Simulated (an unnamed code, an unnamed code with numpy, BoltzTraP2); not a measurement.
# Band extrema and thermoelectric coefficients of GaP, part 2 of 2

How do electrons and holes move in GaP? Find the band edges, their curvature and the transport coefficients against doping.

unnamed code; DFT LDA, scalar-relativistic, plane waves, PAW.

So far. Step 3 (The cell as tabulated): At this level the gap is 1.49 eV on the k-mesh of the self-consistent run, which can miss the band edges. Step 4 (Band mesh and path): On this path the gap is indirect, 1.44 eV, with the valence top at Γ and the conduction bottom between Γ and X. The least direct gap is 1.61 eV.

## (7) Curvature at the band edges

The curvature is taken from levels at small steps around each extremum, in 13 directions and at two step lengths.

Input file input.yaml:

```yaml
crystal:
  lattice:
    - [0.0, 2.72525, 2.72525]
    - [2.72525, 0.0, 2.72525]
    - [2.72525, 2.72525, 0.0]
  atoms:
    - { symbol: Ga, position: [0.0, 0.0, 0.0] }
    - { symbol: P, position: [0.75, 0.75, 0.75] }
kpoints:
  mp_grid: { grid: [8, 8, 8] }
hamiltonian:
  xc: lda
scf:
  occupations: { method: gaussian, width: 0.01 }
  n_extra_bands: 8
output:
  eigenvalues: true
  eigenstates:
    kpoints:
      - [0.0, 0.42656266, 0.42656266]
      - [0.0, 0.430032556, 0.430032556]
      - [0.003469896, 0.42656266, 0.430032556]
      - [0.003469896, 0.430032556, 0.42656266]
      - [0.002453587, 0.429016247, 0.431469834]
      - [-0.002453587, 0.429016247, 0.42656266]
      - [0.002453587, 0.431469834, 0.429016247]
      - [-0.002453587, 0.42656266, 0.429016247]
      [... 204 more points cut here ...]
checkpoint:
  read: start.run
  write: ck
  compress: false
  write_wavefunctions: false
  write_every: 100000
```

The run is started by

```console
> dft run input.yaml --threads 4 --pin off --max-ram 9216MiB --backend cpu --events-out ev --progress --plain --runs-dir out
```

Numbers of over 12 decimals in the logs are rounded to 6 here.

Log:

```text
[...]
Crystal: 2 atoms, lattice volume = 40.481 Å³
Basis set: ecut = 420 eV, 749 PW (Γ)
Bands: 17, of which v1, the nominal top of the filled ones, is band 9 counted from 1 (8 counted from 0)
Symmetry: 24 space group operations
[...]
k-points: 29 of 512 (time reversal used)
[...]
SCF iter   3: F=-4433.754006 eV  HF=-4433.754006 eV  |F-HF|=5.00e-11  |Δ(HF+E_count)|=  1.68e-10  Δρ=8.42e-7  dr2=1.50e-10  ethr=3.59e-12  ⟨swp⟩=1.1  Hψ=1348  notcnv=0
SCF 1 converged in 3 iterations: F = -4433.754006 eV  dr2 = 1.50e-10
[...]
SCF converged after 3 iterations
Free energy (F): -4433.754006 eV
[...]
Internal energy: -4433.754006 eV  (E = F + TS)
E sigma→0 (E₀):  -4433.754006 eV
Fermi energy:    7.586360 eV
[...]
--- Band table (eV; the first three rows and the last of 29) ---
  k-point 0: bands = [... 5 lower, -5.6783, 6.8411, 6.8411, 6.8411, 8.4498, 10.6273, 10.6273, 10.6273, ... 4 higher]
  k-point 1: bands = [... 5 lower, -5.4762, 5.1631, 6.6069, 6.6069, 9.1204, 10.9795, 10.9795, 11.1779, ... 4 higher]
  k-point 2: bands = [... 5 lower, -4.9014, 2.9037, 6.1692, 6.1692, 8.8286, 11.4878, 11.4878, 13.0179, ... 4 higher]
  k-point 28: bands = [... 5 lower, -2.5836, 0.1961, 3.2200, 3.3672, 11.4297, 11.6027, 12.7992, 12.8415, ... 4 higher]
```

Wall time 2.5 s (4 threads of Arm Neoverse V2, shared host); peak memory 0.32 GiB.

Numbers from this step:

```
gap                             : 1.438 eV
least direct gap at the extrema : 1.609 eV
```

Principal masses from central differences at 0.008 and 0.03 1/Å; none where several bands meet, where no mass tensor could be fitted or where the gap at the point is too small for a parabola. Band extrema:

```tsv
band	point	k1	k2	k3	valleys in the zone	degeneracy	E - E_VBM (eV)	direct gap there (eV)	m1 (m_e)	m2 (m_e)	m3 (m_e)	DOS mass of one valley (m_e)	conductivity mass (m_e)	non-parabolicity (1/eV)
conduction	Γ-X 0.85	0	0.4266	0.4266	6	1	1.438	4.056	0.224	0.224	1.06	0.376	0.304	-
conduction	L	0	0	-0.5	4	1	1.5	2.63	0.129	0.129	1.8	0.31	0.186	-
conduction	Γ	0	0	0	1	1	1.609	1.609	0.103	0.103	0.103	0.103	0.103	0.088
valence	Γ	0	0	0	1	3	0	1.609	-	-	-	-	-	-
```

Cartesian directions of the cell. Directional masses, by row:

```tsv
band	point	branch from the edge	offset from the edge (eV)	m along 100 (m_e)	m along 010 (m_e)	m along 001 (m_e)	m along 110 (m_e)	m along 101 (m_e)	m along 011 (m_e)	m along 111 (m_e)
conduction	Γ-X 0.85	1	0	1.06	0.224	0.224	0.369	0.369	0.224	0.304
conduction	L	1	0	0.186	0.186	0.186	0.338	0.129	0.129	0.144
conduction	Γ	1	0	0.103	0.103	0.103	0.103	0.103	0.103	0.104
valence	Γ	1	0	0.316	0.316	0.316	2.38	2.38	2.38	0.848
valence	Γ	2	0	0.316	0.316	0.316	0.328	0.328	0.328	0.848
valence	Γ	3	0	0.0933	0.0933	0.0933	0.0752	0.0752	0.0752	0.0716
```

Band alignment, in eV, zero at the valence-band maximum:

```tsv
	energy (eV)
conduction Γ-X 0.85	1.44
conduction L	1.50
conduction Γ	1.61
valence Γ	0.00
valence Γ	0.00
valence Γ	0.00
```

The refined gap is 1.438 eV, 52 meV under the value on the ground-state mesh, which misses an extremum. The valence top is threefold here, which spin–orbit coupling would split.

## (8) Transport from the interpolated bands

Boltzmann transport with one relaxation time: doping only moves the chemical potential, and τ drops out of the Seebeck and Hall coefficients.

This step: DFT LDA, scalar-relativistic, plane waves, PAW (unnamed code with numpy post-processing).

This step gave:

```
hole density-of-states mass at 300 K     : 1.25 m_e, all valleys
electron density-of-states mass at 300 K : 1.29 m_e, all valleys; rough where light
gap used                                 : 1.438 eV
```

Rigid bands, constant relaxation time; rows that the mesh does not resolve are left out; x, y and z agree. Transport, by row, the first 40 of 48 rows:

```tsv
T (K)	doping (cm^-3, + holes)	mu - E_VBM (eV)	S x (uV/K)	sigma/tau x (1/(Ω m s))	kappa_e/tau x (W/(m K s))	S² sigma/tau x (W/(m K² s))	R_H, B along z (cm³/C)	Lorenz number (1e-8 V²/K²)	conductivity mass (m_e)	minority/majority carriers	mean S with tau ~ 1/DOS (uV/K)
300	-1.00e21	1.652	-58	7.92e19	5.63e14	2.67e11	-0.00496	2.37	0.356	6.10e-30	-32.8
300	-3.00e20	1.541	-106.2	2.45e19	1.63e14	2.76e11	-0.0176	2.23	0.346	1.50e-27	-64.8
300	-1.00e20	1.483	-171.2	8.32e18	5.35e13	2.44e11	-0.0533	2.14	0.339	4.30e-26	-114.6
300	-3.00e19	1.439	-259.2	2.53e18	1.58e13	1.70e11	-0.178	2.08	0.334	7.90e-25	-196.7
300	-1.00e19	1.407	-348.7	8.49e17	5.23e12	1.03e11	-0.535	2.05	0.332	8.30e-24	-284.8
300	-3.00e18	1.374	-450.6	2.55e17	1.56e12	5.18e10	-1.78	2.04	0.331	9.70e-23	-386.2
300	-1.00e18	1.345	-544.7	8.52e16	5.21e11	2.53e10	-5.35	2.04	0.331	8.90e-22	-480.2
300	-1.00e17	1.285	-742.9	8.52e15	5.21e10	4.70e9	-53.6	2.04	0.331	8.90e-20	-678.3
300	1.00e17	0.1515	747.8	6.94e15	3.87e10	3.88e9	65.5	1.86	0.406	8.90e-20	681.7
300	1.00e18	0.0918	549.5	6.95e16	3.87e11	2.10e10	6.54	1.86	0.406	8.90e-22	483.9
300	3.00e18	0.063	455.3	2.09e17	1.16e12	4.33e10	2.17	1.85	0.405	9.70e-23	390.5
300	1.00e19	0.0303	352.8	7.00e17	3.87e12	8.71e10	0.645	1.84	0.403	8.20e-24	291.1
300	3.00e19	-0.0023	261.4	2.13e18	1.16e13	1.45e11	0.21	1.82	0.397	7.80e-25	208.1
300	1.00e20	-0.0467	164.7	7.25e18	3.97e13	1.97e11	0.0592	1.82	0.389	4.20e-26	131.8
300	3.00e20	-0.1111	85.8	2.15e19	1.34e14	1.58e11	0.0184	2.08	0.394	1.20e-27	63
300	1.00e21	-0.2507	41.3	6.38e19	4.57e14	1.09e11	0.00507	2.39	0.442	1.60e-30	22.6
600	-1.00e21	1.64	-109.3	7.92e19	1.06e15	9.46e11	-0.00489	2.23	0.356	1.90e-15	-67.4
600	-3.00e20	1.515	-182.1	2.42e19	3.09e14	8.02e11	-0.0171	2.13	0.35	7.00e-14	-125.6
600	-1.00e20	1.438	-264	8.14e18	1.02e14	5.67e11	-0.0519	2.09	0.346	9.50e-13	-199.4
600	-3.00e19	1.367	-362.3	2.45e18	3.04e13	3.22e11	-0.174	2.07	0.345	1.20e-11	-294.3
600	-1.00e19	1.308	-455.3	8.19e17	1.01e13	1.70e11	-0.522	2.06	0.344	1.20e-10	-386.3
600	-3.00e18	1.245	-558.5	2.46e17	3.04e12	7.67e10	-1.74	2.06	0.344	1.30e-9	-489.1
600	-1.00e18	1.188	-653	8.20e16	1.01e12	3.50e10	-5.23	2.06	0.344	1.20e-8	-583.5
600	-1.00e17	1.069	-851.3	8.20e15	1.01e11	5.94e9	-52.3	2.06	0.344	1.20e-6	-781.8
600	1.00e17	0.3633	827.5	7.00e15	7.19e10	4.80e9	57.8	1.71	0.402	1.20e-6	781.3
600	1.00e18	0.2441	629.1	7.00e16	7.19e11	2.77e10	5.78	1.71	0.402	1.20e-8	583
600	3.00e18	0.187	534.5	2.10e17	2.16e12	6.00e10	1.93	1.71	0.402	1.30e-9	488.6
600	1.00e19	0.1237	431	7.01e17	7.21e12	1.30e11	0.576	1.72	0.402	1.20e-10	385.8
600	3.00e19	0.0641	337.1	2.10e18	2.18e13	2.39e11	0.191	1.73	0.402	1.20e-11	293.5
600	1.00e20	-0.008	236	6.99e18	7.47e13	3.89e11	0.0562	1.78	0.403	9.00e-13	196.4
600	3.00e20	-0.0922	150	2.05e19	2.39e14	4.62e11	0.018	1.94	0.412	5.90e-14	114.1
600	1.00e21	-0.2417	80	6.32e19	8.42e14	4.05e11	0.00503	2.22	0.446	9.80e-16	48.8
900	-1.00e21	1.617	-150.5	7.88e19	1.51e15	1.79e12	-0.00481	2.13	0.358	1.90e-10	-99.7
900	-3.00e20	1.474	-235.5	2.39e19	4.46e14	1.33e12	-0.0166	2.07	0.353	4.10e-9	-173.5
900	-1.00e20	1.372	-323.2	8.02e18	1.48e14	8.37e11	-0.0503	2.05	0.351	4.50e-8	-256.3
900	-3.00e19	1.273	-424.2	2.41e18	4.43e13	4.34e11	-0.168	2.04	0.351	5.40e-7	-355.3
900	-1.00e19	1.186	-518.1	8.04e17	1.48e13	2.16e11	-0.506	2.04	0.35	5.00e-6	-448.6
900	-3.00e18	1.092	-621.5	2.41e17	4.47e12	9.32e10	-1.69	2.06	0.35	5.50e-5	-551.7
900	-1.00e18	1.007	-715.2	8.05e16	1.61e12	4.12e10	-5.05	2.22	0.35	5.00e-4	-645.2
900	-1.00e17	0.8316	-834.8	8.75e15	1.34e12	6.10e9	-43.2	17	-	0.046	-747.7
```

Mean of the diagonal. Seebeck coefficient against p-type doping:

```tsv
p-type doping (cm^-3)	300 K (μV/K)	600 K (μV/K)	900 K (μV/K)
1.0e17	748	828	767
1.0e18	550	629	677
3.0e18	455	534	584
1.0e19	353	431	480
3.0e19	261	337	386
1.0e20	165	236	284
3.0e20	85.8	150	196
1.0e21	41.3	80	114
```

Table of density of states by energy, zero at the valence-band maximum; read off at these points:

```tsv
energy (eV)	density of states (states/eV/cell)
-1.50	1.22
-1.48	1.37
-1.40	1.32
-1.30	1.30
-1.20	1.17
-1.10	1.09
-1.00	0.909
-0.90	0.73
-0.80	0.649
-0.70	0.569
-0.60	0.475
-0.50	0.411
-0.40	0.365
-0.30	0.295
-0.20	0.222
-0.10	0.149
0.00	0.012
0.10	0
0.20	0
0.30	0
0.40	0
0.50	0
0.60	0
0.70	0
0.80	0
0.90	0
1.00	0
1.10	0
1.20	0
1.30	0
1.40	0
1.50	0.122
1.60	0.278
1.70	0.404
1.80	0.465
1.90	0.613
2.00	0.689
2.10	0.871
2.20	0.952
2.30	1.14
2.40	1.24
2.50	1.43
2.60	1.79
2.64	1.91
2.70	1.80
2.80	1.79
2.90	1.64
```

Settings: bands on 20×20×20 points, 1607 star functions (5 a point), sums on 120×120×120; no shift of the gap.

The thermal density-of-states mass of electrons, 1.3 mₑ, agrees with 1.2 mₑ from the curvature and the valley count.

## (9) The same bands in BoltzTraP2

A public code on the same bands checks the own sums.

This step: DFT LDA, scalar-relativistic, plane waves, PAW; rigid bands, constant relaxation time (BoltzTraP2 26.3.1).

The run is started by

```console
> btp2 -vv -n 4 interpolate -m 10 -e -0.1 -E 0.1 boltztrap.boltztrap
> btp2 -vv -n 4 integrate interpolation.bt2 300:801:250
```

Log:

```text
[... loader messages cut ...]
INFO    │ successfully loaded a VASP calculation
INFO    │ Fermi energy: 0.278017
INFO    │ Number of independent second-order linear response tensors: 1
INFO    │ Nvalence (before BANDANA) = 18.0
INFO    │ BANDANA output
INFO    │ 6 -0.000334248 0.251406 True
INFO    │ 7 0.100796 0.251406 True
INFO    │ 8 0.123743 0.251406 True
INFO    │ 9 0.304628 0.420035 True
INFO    │ 10 0.313067 0.470926 True
INFO    │ Nvalence (after BANDANA chops off low and high lying bands) = 6.0
INFO    │ there are 256 irreducible k points in the input
INFO    │ 2560 irreducible k points have been requested
INFO    │ 48 unique rotations
INFO    │ 122880 total k points in the sphere
INFO    │ 2934 irreducible k points have been generated
INFO    │ the interpolation took 1.01 s
INFO    │ about to save the results to <dir>
INFO    │ saving the results took 0.142 s
INFO    │ successfully loaded a BT2 calculation
INFO    │ Fermi energy: 0.278017
INFO    │ sucessfully loaded interpolation.bt2
INFO    │ rebuilding the bands took 0.952 s
INFO    │ computing the DOS took 0.675 s
INFO    │ smoothing the DOS took 0.000601 s
INFO    │ Temperatures: [300. 550. 800.]
INFO    │ Fermi level from DFT: 0.278017
INFO    │ Refined Fermi level: 0.277884
INFO    │ Intrinsic chemical potential for each T: [0.27788437 0.27788437 0.27788437]
INFO    │ Chemical potentials: [0.02320054 0.02367525 0.02414996 0.02462468 0.02509939 0.0255741
INFO    │  ...
INFO    │ computing the FD moments took 0.253 s
INFO    │ trace output file: interpolation.trace
INFO    │ conductivity/seebeck output file: interpolation.condtens
INFO    │ Hall coefficient output file: interpolation.halltens
INFO    │ JSON output file: interpolation.btj
```

It took 6.5 s on 4 threads; peak memory 0.72 GiB.

Resolved: 1.6 or more steps of the interpolation mesh to the thermal or Fermi wavevector, and some 400 points in the thermal shell; interpolated between the rows of .condtens and .halltens to the stated doping; x, y and z agree. Transport, by row:

```tsv
T (K)	doping (cm^-3, + holes)	mu - E_VBM (eV)	S x (uV/K)	sigma/tau x (1/(Ω m s))	kappa_e/tau x (W/(m K s))	R_H xyz, B along z (cm³/C)	resolved by the mesh
300	-1.00e21	1.652	-58.3	8.01e19	5.47e14	-0.00491	yes
300	-3.00e20	1.541	-107.1	2.45e19	1.63e14	-0.0175	no
300	-1.00e20	1.482	-170.9	8.24e18	5.42e13	-0.0539	no
300	-3.00e19	1.438	-257.3	2.51e18	1.60e13	-0.18	yes
300	-1.00e19	1.405	-346.5	8.40e17	5.29e12	-0.541	yes
300	-1.00e18	1.344	-542.3	8.42e16	5.25e11	-5.42	yes
300	1.00e18	0.092	548	6.85e16	3.90e11	6.29	yes
300	1.00e19	0.0303	351.5	6.92e17	3.90e12	0.626	yes
300	3.00e19	-0.0026	260.2	2.12e18	1.17e13	0.206	yes
300	1.00e20	-0.0472	163.7	7.21e18	4.02e13	0.0588	no
300	3.00e20	-0.1115	86.3	2.15e19	1.31e14	0.0188	no
300	1.00e21	-0.2509	40.5	6.51e19	4.48e14	0.00514	yes
550	-1.00e21	1.642	-100.9	7.91e19	9.78e14	-0.0049	yes
550	-3.00e20	1.52	-171.4	2.42e19	2.84e14	-0.0171	yes
550	-1.00e20	1.446	-251.5	8.14e18	9.39e13	-0.0523	yes
550	-3.00e19	1.38	-348.7	2.45e18	2.81e13	-0.175	yes
550	-1.00e19	1.326	-441.3	8.19e17	9.35e12	-0.527	yes
550	-1.00e18	1.215	-638.7	8.20e16	9.32e11	-5.28	yes
550	1.00e18	0.2168	618.9	6.99e16	6.62e11	5.8	yes
550	1.00e19	0.1063	420.9	7.00e17	6.65e12	0.579	yes
550	3.00e19	0.0512	327.2	2.10e18	2.01e13	0.192	yes
550	1.00e20	-0.0163	226.5	7.00e18	6.91e13	0.0565	yes
550	3.00e20	-0.0968	141.4	2.06e19	2.22e14	0.0181	yes
550	1.00e21	-0.2438	73.6	6.36e19	7.78e14	0.00501	yes
800	-1.00e21	1.625	-137.5	7.88e19	1.36e15	-0.00484	yes
800	-3.00e20	1.488	-219.4	2.40e19	4.01e14	-0.0167	yes
800	-1.00e20	1.395	-305.6	8.04e18	1.33e14	-0.0508	yes
800	-3.00e19	1.306	-406	2.42e18	3.98e13	-0.17	yes
800	-1.00e19	1.228	-499.6	8.06e17	1.32e13	-0.512	yes
800	-1.00e18	1.068	-697.4	8.07e16	1.32e12	-5.12	yes
800	1.00e18	0.3574	664	6.82e16	9.56e11	5.54	yes
800	1.00e19	0.1975	465.9	6.82e17	9.55e12	0.553	yes
800	3.00e19	0.1193	371.9	2.04e18	2.88e13	0.184	yes
800	1.00e20	0.0278	270.4	6.78e18	9.77e13	0.0545	yes
800	3.00e20	-0.0719	182.6	2.00e19	3.05e14	0.0177	yes
800	1.00e21	-0.2321	103.4	6.26e19	1.06e15	0.00496	yes
```

Where its mesh resolves the carriers it lies within 3 µV/K of the own sums, in the mean over directions.

## (10) Transport again, with the gap or the interpolation changed

A gap that is too small overstates the minority carriers when hot, so the conduction bands are shifted up rigidly.

This step: DFT LDA, scalar-relativistic, plane waves, PAW (unnamed code with numpy post-processing).

This step gave:

```yaml
gap_used: 2.21 eV
```

Mean of the diagonal. The Seebeck coefficient by n-type doping:

```tsv
n-type doping (cm^-3)	300 K (μV/K)	600 K (μV/K)	900 K (μV/K)
1.0e17	-743	-851	-914
1.0e18	-545	-653	-716
3.0e18	-451	-558	-622
1.0e19	-349	-455	-518
3.0e19	-259	-362	-424
1.0e20	-171	-264	-323
3.0e20	-106	-182	-236
1.0e21	-58	-109	-150
```

Mean of the diagonal. Table of Seebeck coefficient by p-type doping:

```tsv
p-type doping (cm^-3)	300 K (μV/K)	600 K (μV/K)	900 K (μV/K)
1.0e17	748	828	877
1.0e18	550	629	678
3.0e18	455	534	584
1.0e19	353	431	480
3.0e19	261	337	386
1.0e20	165	236	284
3.0e20	85.8	150	196
1.0e21	41.3	80	114
```

Settings: bands on 20×20×20 points, 1607 star functions (5 a point), sums on 120×120×120; conduction bands shifted by 0.77 eV, to a gap of 2.21 eV (a typed value near the measured gaps).

For p-type 1e18 cm⁻³ at 900 K the Seebeck coefficient goes from 677 to 678 µV/K.

## (11) Results

| Item | Value |
| --- | --- |
| gap | 1.438 eV, indirect |
| valence-band maximum | Γ |
| conduction-band minimum | Γ–X at 0.85 |
| electron masses (mₑ) | 0.224, 0.224, 1.06 |
| electron valleys | 6 |
| hole masses along [100], from the top branch down (mₑ) | 0.316, 0.316, 0.0933 |
| hole masses along [111], from the top branch down (mₑ) | 0.848, 0.848, 0.0716 |
| Seebeck coefficient at 300 K, n-type 1e19 cm⁻³ (x, y, z) | -349, -349, -349 µV/K |
| Seebeck coefficient at 300 K, p-type 1e19 cm⁻³ (x, y, z) | 353, 353, 353 µV/K |

What this shows: GaP has an indirect gap of 1.44 eV at this level, from Γ to Γ–X at 0.85, with conductivity masses of 0.30 mₑ (from the curvature) for electrons and 0.41 mₑ (thermal average) for holes. The conduction valley is strongly anisotropic: its heaviest mass is 4.7 times its lightest. A second conduction valley lies only 0.062 eV higher, within a few kT at 300 K, so it holds a share of the electrons that grows with its mass, and the mass of the lowest valley alone does not describe them. The valence top is 3-fold degenerate, so holes have several branches whose masses depend on direction. Spin–orbit coupling, left out here, would split a branch off, which lowers the hole density of states and the p-type Seebeck coefficient. At 1e20 cm⁻³ and 300 K the power factor over τ is larger for electrons, by a factor of 1.2; equal relaxation times are assumed, which favours heavy bands. BoltzTraP2 and the finer own interpolation differ by 1 µV/K in the median over 8 shared points, 2 at most. Between 1e17 and 1e18 cm⁻³ the Seebeck coefficient of holes falls by 198 µV/K, the (k/e) ln 10 = 198 µV/K a decade of a non-degenerate gas. The Lorenz number goes from 1.86 there (1.86 for one parabolic band at constant τ) to 2.39 at 1e21 cm⁻³, near the degenerate limit of 2.44, in 1e-8 V²/K². The order of the valleys is fragile: by their volume potentials in LDA the L valley drops below the Γ–X at 0.85 valley at a volume change of about +1.3 %. Semilocal functionals usually give gaps that are too small, and light masses that are too light along with them. Spin–orbit coupling is left out, which can shift and split bands of the heavier elements. The cell is held at the given size, where this functional leaves a pressure of -2.7 GPa; gaps, masses and elastic constants belong to that cell.

[Launcher and loader lines and one remark on files are left out of these logs.]

[Logs are printed without paths, hosts, clocks, repeated set-up lines and the standing remarks that a program may print on its own settings, such as how far it seeks lower states.]

[Hosts, paths, dates, database ids (printed as entryN), source tags and the programs' standing remarks are cut or masked in the printed files.]
